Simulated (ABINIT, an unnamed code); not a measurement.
# Excitons of RbH (Fm-3m): kernels and approximations, part 2 of 3

Aim: the absorption spectrum of RbH (Fm-3m) with electron-hole interaction, and what each part of the kernel does.

ABINIT 10.8.3.22 (patched build) and the unnamed code; LDA and many-body steps on it, plane waves. Known limits of the many-body steps: not at the basis limit; no spin-orbit coupling; bindings not settled in the k mesh.

So far. Step 5 (Excitons): The lowest state lies at 4.020 eV, 0.948 eV under the direct gap. Step 6 (Triplet (no exchange term)): The lowest triplet lies at 3.978 eV; without spin-orbit coupling triplets are dark, so no spectrum is read.

The database entry behind the starting cell differs from later determinations by our own check (0.1 to 0.3 % short, probably kX units), so it need not match the best structure at ambient conditions.

## (7) Beyond Tamm-Dancoff

Level of this step: Bethe-Salpeter equation on LDA with a scissors shift, plane waves, norm-conserving pseudopotentials (ABINIT).

run.abi reads:

```
acell 3*1.0 Angstrom
rprim 
  0.000000000000 3.018500000000 3.018500000000
  3.018500000000 0.000000000000 3.018500000000
  3.018500000000 3.018500000000 0.000000000000
ntypat 2
znucl 37 1
natom 2
typat 1 2
xred 
  0.000000000000 0.000000000000 0.000000000000
  0.500000000000 0.500000000000 0.500000000000
pp_dirpath "pseudos"
pseudos "Rb.upf, H.upf"
ecut 31
ngkpt 4 4 4
nshiftk 1
shiftk 0 0 0
kptopt 1
chksymbreak 0
istwfk *1
occopt 1
irdwfk 1
optdriver 99
bs_calctype 1
mbpt_sciss 2.432 eV
bs_loband 4
nband 7
bs_exchange_term 1
bs_coulomb_term 11
bs_coupling 1
bs_algorithm 1
bs_freq_mesh 0 9 0.05 eV
zcut 0.15 eV
ecuteps 3.6
ecutwfn 15.5
inclvkb 2
irdscr 1
indata_prefix "in"
outdata_prefix "out"
tmpdata_prefix "tmp"
```

Command:

```bash
$ abinit run.abi > log
```

Numbers of over 12 decimals in the logs are rounded to 6 here.

The log of the run:

```text
.Version 10.8.3.22 of ABINIT. v10.8.2 released Aug 2026.

 Symmetries : space group Fm -3 m (#225); Bravais cF (face-center cubic)
[... echo of the input left out ...]
== DATASET  1 ==================================================================
-   mpi_nproc: 1, omp_nthreads: -1 (-1 if OMP is not activated)

--- !DatasetInfo
iteration_state: {dtset: 1, }
dimensions: {natom: 2, nkpt: 8, mband: 7, nsppol: 1, nspinor: 1, nspden: 1, mpw: 1106, }
cutoff_energies: {ecut:  15.5, pawecutdg:  -1.0, }
electrons: {nelect:   1.00000000E+01, charge:   0.00000000E+00, occopt:   1.00000000E+00, tsmear:   1.00000000E-02, }

 Exciton: Calculation of dielectric properties by solving the Bethe-Salpeter equation
 in frequency domain and reciprocal space on a transitions basis set.
 Based on a program developed by L. Reining, V. Olevano, F. Sottile,
 S. Albrecht, and G. Onida. Incorporated in ABINIT by M. Giantomassi.

.Using double precision arithmetic ; gwpc =  8

[... cell and pseudopotentials left out ...]
--------------------------------------------------------------------------------

 ==== K-mesh for the wavefunctions ====
 Number of points in the irreducible wedge :     8
[... list of points left out ...]
 Together with 48 symmetry operations and time-reversal symmetry
 yields    64 points in the full Brillouin Zone.

 ==== Q-mesh for the screening function ====
 Number of points in the irreducible wedge :     8
[... list of points left out ...]
 Together with 48 symmetry operations and time-reversal symmetry
 yields    64 points in the full Brillouin Zone.

 vcoul_init : cutoff-mode = AUXILIARY_FUNCTION
 q-points for optical limit:   1
     1)      0.000010    0.000020    0.000030
 setmesh: FFT mesh size selected  =    24x   24x   24
[...]
q = (  0.000000  1.048285  0.000000) [r.l.u.]
 q = (  0.000000  0.000000  1.048285) [r.l.u.]
 q = ( -0.000000  0.907842  0.907842) [r.l.u.]
 q = (  0.907842  0.000000  0.907842) [r.l.u.]
 q = (  0.907842  0.907842  0.000000) [r.l.u.]
 Number of electrons calculated from density =    9.9995; Expected =   10.0000
 average of density, n =  0.026939
 r_s =    2.0694
 omega_plasma =   15.8323 [eV]

. Writing resonant excitonic Hamiltonian on file out_BSR; file size=   0.00 [Gb].
. Writing coupling excitonic Hamiltonian on file out_BSC; file size=   0.00 [Gb].
. Direct diagonalization of the full excitonic Hamiltonian, Matrix size= 512
. Using LAPACK sequential version to solve FHv = ev with H positive definite.
 First excitonic eigenvalue:    4.02 [eV].
 Last  excitonic eigenvalue:   18.21 [eV].

 GW  direct gap       4.97  0.00 [eV]
 EXC direct gap       4.02  0.00 [eV]
 EXC binding energy   0.94  0.00 [eV]

 Excitonic eigenvalues up to the GW energy gap [eV]
257 (  4.02  0.00)
258 (  4.02  0.00)
259 (  4.05  0.00)
260 (  4.09  0.00)

 Macroscopic dielectric function:
 omega [eV] <KS_RPA_nlf>  <GW_RPA_nlf>  <BSE>
   0.0000   2.4284   0.0000   1.8904   0.0000   2.0715   0.0000
   0.0500   2.4287   0.0017   1.8905   0.0003   2.0716   0.0006
   0.1000   2.4295   0.0033   1.8906   0.0006   2.0719   0.0012
[...]
0.4000   2.4462   0.0138   1.8938   0.0026   2.0781   0.0050
   0.4500   2.4511   0.0157   1.8947   0.0029   2.0798   0.0056

 Writing KS-RPA macroscopic dielectric function without local fields to file: out_RPA_NLF_MDF
 Writing GW-RPA macroscopic dielectric function without local fields to file: out_GW_NLF_MDF
 Writing EXC Macroscopic dielectric function to file: out_EXC_MDF

== END DATASET(S) ==============================================================
================================================================================

 -outvars: echo values of variables after computation  --------
           etotal      0.0000000000E+00
            nband           7
             nkpt           8
          spgroup         225
 [... the other variables as echoed above ...]

 Calculation completed.
```

This step gave:

```
direct gap of the transition levels              : 4.968 eV
transitions in the window                        : 256
lowest state                                     : 4.02 eV
binding of the lowest state below the direct gap : 0.9480 eV
Coulomb term of one mesh cell                    : 0.9269 eV
```

The binding is 1.0 times the screened Coulomb term of one mesh cell (0.93 eV), so it is not shown settled.

The lowest state lies at 4.020 eV, 0.948 eV under the direct gap.

The ε₂ has structure finer than the step of the table below, so its rows give means over 0.25 eV, whole bins alone (the curve runs from 0 to 9 eV). Peaks (eV: height): BSE 4.050: 4.50, 5.350: 4.93, 6.950: 2.37; no electron-hole interaction 4.950: 3.49, 6.550: 8.62, 7.800: 2.87; Kohn-Sham, no shift 2.550: 3.50, 4.100: 8.71, 5.400: 2.87.

Mean over the three Cartesian directions of q; broadening 0.15 eV; transition window only. Limits: finite bands, cutoff and mesh; no spin-orbit coupling; exciton not shown settled in the k mesh. Table of ε₂ by photon energy; means over each step:

```csv
photon energy (eV),BSE,no electron-hole interaction,"Kohn-Sham, no shift"
0.25,0.00305,0.00160,0.00846
0.50,0.00620,0.00324,0.0177
0.75,0.00959,0.00495,0.0286
1.00,0.0133,0.00678,0.0427
1.25,0.0177,0.00877,0.0628
1.50,0.0228,0.0110,0.0952
1.75,0.0291,0.0135,0.157
2.00,0.0372,0.0164,0.309
2.25,0.0481,0.0199,0.907
2.50,0.0636,0.0242,2.84
2.75,0.0872,0.0295,1.42
3.00,0.127,0.0365,0.522
3.25,0.205,0.0461,0.435
3.50,0.403,0.0597,0.638
3.75,1.19,0.0809,1.57
4.00,3.69,0.118,5.94
4.25,1.92,0.193,4.86
4.50,0.700,0.400,1.35
4.75,0.626,1.35,0.834
5.00,1.22,2.86,1.21
5.25,3.78,0.997,1.99
5.50,4.50,0.469,2.18
5.75,3.39,0.465,1.98
6.00,1.12,0.775,1.45
6.25,0.689,2.25,0.519
6.50,1.03,7.01,0.225
6.75,1.50,3.35,0.136
7.00,1.97,1.08,0.0974
7.25,1.21,0.887,0.0818
7.50,1.13,1.32,0.104
7.75,0.476,2.35,0.157
8.00,0.193,1.90,0.0724
8.25,0.114,2.04,0.0420
8.50,0.0813,1.14,0.0321
8.75,0.0659,0.396,0.0269
```

## (8) RPA with local fields (no direct term)

run.abi: that of step 7 with these lines changed.

```diff
@@ -27,8 +27,8 @@
 bs_loband 4
-nband 7
+nband 9
 bs_exchange_term 1
-bs_coulomb_term 11
-bs_coupling 1
-bs_algorithm 1
-bs_freq_mesh 0 9 0.05 eV
+bs_coulomb_term 0
+bs_coupling 0
+bs_algorithm 2
+bs_freq_mesh 0 11 0.1 eV
 zcut 0.15 eV
@@ -38,2 +38,4 @@
 irdscr 1
+bs_haydock_niter 300
+bs_haydock_tol -0.02 0
 indata_prefix "in"
```

Command:

```bash
$ abinit run.abi > log
```

The log of the run:

```text
.Version 10.8.3.22 of ABINIT. v10.8.2 released Aug 2026.

 Symmetries : space group Fm -3 m (#225); Bravais cF (face-center cubic)
[... echo of the input left out ...]
== DATASET  1 ==================================================================
-   mpi_nproc: 1, omp_nthreads: -1 (-1 if OMP is not activated)

--- !DatasetInfo
iteration_state: {dtset: 1, }
dimensions: {natom: 2, nkpt: 8, mband: 9, nsppol: 1, nspinor: 1, nspden: 1, mpw: 1106, }
cutoff_energies: {ecut:  15.5, pawecutdg:  -1.0, }
[...]
0.1000   2.8209   0.0035   2.1893   0.0007   2.1208   0.0006
   0.2000   2.8244   0.0071   2.1900   0.0015   2.1214   0.0012
[...]
0.8000   2.8998   0.0326   2.2047   0.0060   2.1341   0.0051
   0.9000   2.9230   0.0382   2.2090   0.0068   2.1377   0.0058

== END DATASET(S) ==============================================================
================================================================================

 -outvars: echo values of variables after computation  --------
           etotal      0.0000000000E+00
            nband           9
             nkpt           8
          spgroup         225
 [... the other variables as echoed above ...]

 Calculation completed.
```

This step gave:

```
direct gap of the transition levels : 4.968 eV
transitions in the window           : 512
```

Mean over the three Cartesian directions of q; broadening 0.15 eV; transition window only. Limits: finite bands, cutoff and mesh; no spin-orbit coupling. Table of ε₂ by photon energy; read off at these points:

```
photon energy (eV)      BSE  no electron-hole interaction  Kohn-Sham, no shift
              0.00        0                             0                    0
              0.30   0.0019                        0.0022               0.0108
              0.60   0.0038                        0.0044               0.0229
              0.90  0.00583                        0.0068               0.0382
              1.20  0.00803                        0.0094               0.0603
              1.50   0.0105                        0.0123               0.0974
              1.80   0.0134                        0.0157                0.176
              2.10   0.0167                        0.0197                0.419
              2.40   0.0209                        0.0247                 1.97
              2.70   0.0262                        0.0310                 1.68
              2.90   0.0307                        0.0364                0.652
              3.20   0.0396                        0.0472                0.427
              3.50   0.0530                        0.0634                0.626
              3.80   0.0751                        0.0904                 1.82
              4.10    0.119                         0.143                 8.74
              4.40    0.230                         0.281                 1.91
              4.70    0.718                         0.898                0.835
              5.00     3.01                          3.40                 1.33
              5.30    0.650                         0.735                 2.43
              5.60    0.337                         0.434                 1.78
              5.90    0.394                         0.589                 2.50
              6.20    0.849                          1.56                 1.96
              6.50     4.07                          8.33                 1.02
              6.60     6.52                          7.35                0.802
              6.80     3.09                          2.24                0.971
              7.10    0.832                         0.864                 2.40
              7.40    0.846                          1.26                 1.86
              7.70     1.23                          2.12                0.925
              8.00     1.79                          1.86                0.975
              8.20     1.94                          2.46                 1.86
              8.50     2.31                          2.14                0.449
              8.80     2.40                          1.79                0.188
              9.10    0.783                         0.777                0.149
              9.40     1.30                          2.06                0.326
              9.70     1.75                          2.27                0.135
              9.90     2.90                          1.36                0.122
             10.00     2.13                         0.968                0.156
             10.30     1.56                         0.913                0.158
             10.60     1.97                          1.81               0.0606
             10.80     3.46                         0.882               0.0470
             10.90     2.73                         0.520               0.0435
```

## (9) Dielectric constant by perturbation theory

This step: unnamed code; DFT, LDA, linear response to an electric field, plane waves, PAW.

ε∞ sets how strongly the crystal screens. Perturbation theory gives it with local fields and without a sum over empty bands.

input.yaml reads:

```yaml
crystal:
  lattice:
    - [0.0, 3.0185, 3.0185]
    - [3.0185, 0.0, 3.0185]
    - [3.0185, 3.0185, 0.0]
  atoms:
    - { symbol: Rb, position: [0.0, 0.0, 0.0] }
    - { symbol: H, position: [0.5, 0.5, 0.5] }
kpoints:
  mp_grid: { grid: [6, 6, 6] }
hamiltonian:
  xc: lda
scf:
  occupations: { method: fixed }
dielectric: {}
```

Command:

```bash
$ dft run input.yaml --threads 1 --pin off --max-ram 1382MiB --backend cpu --events-out ev --progress --plain --runs-dir out
```

The log of the run:

```text
Engine: dft, aarch64-unknown-linux-gnu
Pseudopotentials: kind: paw
Pseudopotential: Rb, paw, valence charge 9, recommended cutoff 420 eV (normal), Rb.paw
Pseudopotential: H, paw, valence charge 1, recommended cutoff 420 eV (normal), H.paw
Functional definition: SPW92
  exchange = slater_x
  correlation = pw_c
Crystal: 2 atoms, lattice volume = 55.005 Å³
[...]
site 0:
         1.04042   -0.00000   -0.00000
        -0.00000    1.04042   -0.00000
        -0.00000   -0.00000    1.04042
    site 1:
        -1.04042    0.00000    0.00000
         0.00000   -1.04042    0.00000
         0.00000    0.00000   -1.04042
  Z* charge neutrality: 1.132e-3 e pre-enforcement
  solved inside a basis spanned on kpoints, on 6×6×6 k-points, its susceptibility summed on 10×10×10: ε∞ is read to err by 6.8e-3, Z* by 1.0e-2 e (field_mesh: kpoints solves on kpoints); Z* is corrected for what the basis lacks
[key lines of the parts left out:]
SCF converged after 7 iterations
Free energy (F): -3186.751672 eV
Fermi energy:    1.940438 eV
```

It took 9.5 s on 1 thread; peak memory 0.32 GiB.

The field response gives a mean ε∞ of 3.00, which the model screening below takes as its input.

## (10) Model screening

This step: ABINIT 10.8.3.22 (patched build); Bethe-Salpeter equation on LDA with a scissors shift, plane waves, norm-conserving pseudopotentials.

run.abi: that of step 8 with these lines changed.

```diff
@@ -29,3 +29,3 @@
 bs_exchange_term 1
-bs_coulomb_term 0
+bs_coulomb_term 21
 bs_coupling 0
@@ -37,3 +37,4 @@
 inclvkb 2
-irdscr 1
+mdf_epsinf 3
+irdden 1
 bs_haydock_niter 300
```

Command:

```bash
$ abinit run.abi > log
```

The log of the run:

```text
.Version 10.8.3.22 of ABINIT. v10.8.2 released Aug 2026.

 Symmetries : space group Fm -3 m (#225); Bravais cF (face-center cubic)
[... echo of the input left out ...]
== DATASET  1 ==================================================================
-   mpi_nproc: 1, omp_nthreads: -1 (-1 if OMP is not activated)

--- !DatasetInfo
iteration_state: {dtset: 1, }
dimensions: {natom: 2, nkpt: 8, mband: 9, nsppol: 1, nspinor: 1, nspden: 1, mpw: 1106, }
cutoff_energies: {ecut:  15.5, pawecutdg:  -1.0, }
[...]
0.1000   2.8209   0.0035   2.1893   0.0007   2.4149   0.0013
   0.2000   2.8244   0.0071   2.1900   0.0015   2.4163   0.0027
[...]
0.8000   2.8998   0.0326   2.2047   0.0060   2.4433   0.0112
   0.9000   2.9230   0.0382   2.2090   0.0068   2.4513   0.0128

== END DATASET(S) ==============================================================
================================================================================

 -outvars: echo values of variables after computation  --------
           etotal      0.0000000000E+00
            nband           9
             nkpt           8
          spgroup         225
 [... the other variables as echoed above ...]

 Calculation completed.
```

Numbers from this step:

```yaml
direct_gap_of_the_transition_levels: 4.968 eV
transitions_in_the_window: 512
coulomb_term_of_one_mesh_cell: 0.8974 eV
```

The ε₂ has structure finer than the step of the table below, so its rows give means over 0.5 eV, whole bins alone (the curve runs from 0 to 10.9 eV). Peaks (eV: height): BSE 4.10: 4.40, 5.40: 5.58, 7.00: 2.60, 7.90: 2.27, 8.60: 2.29, 9.80: 1.68; no electron-hole interaction 5.00: 3.40, 6.50: 8.33, 7.80: 2.97, 9.50: 2.52; Kohn-Sham, no shift 2.50: 3.35, 4.10: 8.74, 5.40: 2.97, 7.10: 2.40.

Mean over the three Cartesian directions of q; broadening 0.15 eV; transition window only. Limits: finite bands, cutoff and mesh; no spin-orbit coupling; exciton not shown settled in the k mesh. Table of ε₂ by photon energy; means over each step:

```
photon energy (eV)      BSE  no electron-hole interaction  Kohn-Sham, no shift
               0.5  0.00671                       0.00369               0.0190
               1.0   0.0143                       0.00769               0.0458
               1.5   0.0242                        0.0124                0.103
               2.0   0.0388                        0.0184                0.370
               2.5   0.0648                        0.0268                 2.16
               3.0    0.125                        0.0401                0.636
               3.5    0.396                        0.0649                0.746
               4.0     2.64                         0.128                 5.01
               4.5    0.967                         0.501                 1.80
               5.0     1.22                          2.18                 1.28
               5.5     4.90                         0.548                 2.28
               6.0     1.78                         0.938                 2.27
               6.5     1.12                          5.31                 1.26
               7.0     2.03                          1.38                 1.86
               7.5     1.97                          1.48                 1.43
               8.0     1.56                          2.30                 1.19
               8.5     1.69                          2.21                0.633
               9.0     1.26                          1.13                0.169
               9.5    0.897                          2.02                0.229
              10.0    0.829                          1.26                0.170
              10.5    0.171                          1.25               0.0935
```

## (11) Empty states on the mesh, 6×6×6 mesh, 19 bands

This step: DFT, LDA, plane waves, norm-conserving pseudopotentials.

run.abi reads:

```
acell 3*1.0 Angstrom
rprim 
  0.000000000000 3.018500000000 3.018500000000
  3.018500000000 0.000000000000 3.018500000000
  3.018500000000 3.018500000000 0.000000000000
ntypat 2
znucl 37 1
natom 2
typat 1 2
xred 
  0.000000000000 0.000000000000 0.000000000000
  0.500000000000 0.500000000000 0.500000000000
pp_dirpath "pseudos"
pseudos "Rb.upf, H.upf"
ecut 31
ngkpt 6 6 6
nshiftk 1
shiftk 0.11 0.21 0.31
kptopt 3
chksymbreak 0
iscf -2
irdden 1
istwfk *1
nband 19
nbdbuf 4
tolwfr 1e-09
nstep 60
prtvol 0
indata_prefix "in"
outdata_prefix "out"
tmpdata_prefix "tmp"
```

Command:

```bash
$ abinit run.abi > log
```

The log of the run:

```text
.Version 10.8.3.22 of ABINIT. v10.8.2 released Aug 2026.

 Symmetries : space group Fm -3 m (#225); Bravais cF (face-center cubic)
[... echo of the input left out ...]
== DATASET  1 ==================================================================
-   mpi_nproc: 1, omp_nthreads: -1 (-1 if OMP is not activated)

--- !DatasetInfo
iteration_state: {dtset: 1, }
dimensions: {natom: 2, nkpt: 216, mband: 19, nsppol: 1, nspinor: 1, nspden: 1, mpw: 3080, }
cutoff_energies: {ecut:  31.0, pawecutdg:  -1.0, }
[...]
-0.98066   -0.38885   -0.38858   -0.38853   -0.09267    0.21750    0.21937    0.22272
   0.22307    0.28637    0.29042    0.36967    0.39566    0.39756    0.40281    0.67638
   0.68073    0.68904    0.73617
 prteigrs : prtvol=0 or 1, do not print more k-points.

== END DATASET(S) ==============================================================
================================================================================

 -outvars: echo values of variables after computation  --------
            nband          19
             nkpt         216
          spgroup         225
 [... the other variables as echoed above ...]

 Calculation completed.
```

Numbers from this step:

| Property | Result |
| --- | --- |
| gap | 2.593 eV |
| k of the valence top | -0.4817, 0.035, 0.0517 |
| k of the conduction bottom | -0.4817, 0.035, 0.0517 |
| least direct gap | 2.593 eV |
| k points computed | 216 |
| lowest point of the top converged band, above the valence top | 11.53 eV |

On this mesh the gap is 2.593 eV.

(Continued in part 3 of 3.)

[Paths, hosts, dates, memory and timing lines, banners, echoed tables and standing remarks are left out of the program output.]

[Logs are printed without paths, hosts, clocks, repeated set-up lines and the standing remarks that a program may print on its own settings, such as how far it seeks lower states.]

[Runs of the session that timed out or met a known fault of the program may be left out.]

[Hosts, paths, dates, database ids (printed as entryN), source tags and the programs' standing remarks are cut or masked in the printed files.]

[G0W0 gaps are taken among the corrected bands and points alone; a level outside them can change the order at an edge.]

[Where the unnamed code stands beside ABINIT at settings called matched, ABINIT's density can come from a denser mesh and the files from another edition; pairs whose starting gaps differed by over 0.03 eV were left out, so agreement reads better than it is.]
